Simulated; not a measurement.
## AlAs (F-43m): pressure against volume, fitted and tested on a withheld row

System: AlAs (F-43m), 1 Al and 1 As in the cell. From the study “Phonons of AlAs (F-43m) against volume”.

Method: DFT PBE, scalar-relativistic, plane waves, PAW; PAW set soft_1. Settings shared by all rows: cutoff 420 eV. Only the zone centre was solved, so an instability at another wavevector cannot show here.

Each row is one cell with its response, relaxed at fixed volume as far as symmetry leaves anything free; energies are extrapolated to zero smearing, and E0 is that at rest; shape and atoms are relaxed in each cell where symmetry leaves them free.

Computed values, one withheld:

```
volume (Å³/atom)  pressure (GPa)
          21.143            8.87
          21.613            6.70
          22.083            4.75
          22.553            3.00
          23.023            1.42
          23.257            0.70
          23.492            0.01
          23.962           -1.27
          24.432           -2.41
          24.902               ?
```

Choose a law, fit it, and give the withheld pressure (volume = 24.902 Å³/atom).

**Law.** The bulk modulus is B = −dP/d ln V, and it changes with volume, so the pressure is fitted as a parabola in u = ln(V/23.257). In symbols, P = c0 + c1 u + c2 u², with pressure in GPa.

**Fit.** Least squares on 9 rows gives c0 = 0.68833, c1 = -70.4656 and c2 = 159.716.

| volume (Å³/atom) | u | computed | fit | computed − fit |
| --- | --- | --- | --- | --- |
| 21.143 | -0.095297 | 8.87 | 8.854 | 0.016 |
| 21.613 | -0.073311 | 6.70 | 6.713 | -0.013 |
| 22.083 | -0.051798 | 4.75 | 4.767 | -0.017 |
| 22.553 | -0.030738 | 3.00 | 3.005 | -0.005 |
| 23.023 | -0.010112 | 1.42 | 1.417 | 0.003 |
| 23.257 | 0 | 0.70 | 0.688 | 0.012 |
| 23.492 | 0.010054 | 0.01 | -0.004 | 0.014 |
| 23.962 | 0.029863 | -1.27 | -1.274 | 0.004 |
| 24.432 | 0.049288 | -2.41 | -2.397 | -0.013 |

At V = 23.257, where u = 0, the slope gives B = −dP/d ln V = 70.5 GPa. The fit crosses zero pressure at u = 0.00999, V = 23.49 Å³/atom.

**Prediction.** At volume = 24.902 Å³/atom, u = 0.068342, so the law predicts -3.381 GPa. The computed value is -3.44 GPa, 0.059 below the prediction (1.7 % of it). The row lies beyond the fitted rows, so this is an extrapolation. The miss is 5 times the rms residual of the fit, 0.012.

Measured cost of this study's runs, whether or not they are used above (PBE, AlAs, 2 atoms, cutoff 420 eV), all on 4 threads of Arm Neoverse V1, shared host:

| run | k-mesh | runs | wall time |
| --- | --- | --- | --- |
| cell relaxation | 8×8×8 | 1 | 2.7 s |
| cell relaxation | 12×12×12 | 1 | 2.9 s |
| DFPT phonons and Raman tensors | 12×12×12 | 1 | 2.2 min |
| SCF | 12×12×12 | 9 | 1.1 to 1.2 s each |
| DFPT phonons | 12×12×12 | 9 | 34 to 39 s each |

[Logs are printed without paths, hosts, clocks, repeated set-up lines and the standing remarks that a program may print on its own settings, such as how far it seeks lower states.]

[Hosts, paths, dates, database ids (printed as entryN), source tags and the programs' standing remarks are cut or masked in the printed files.]
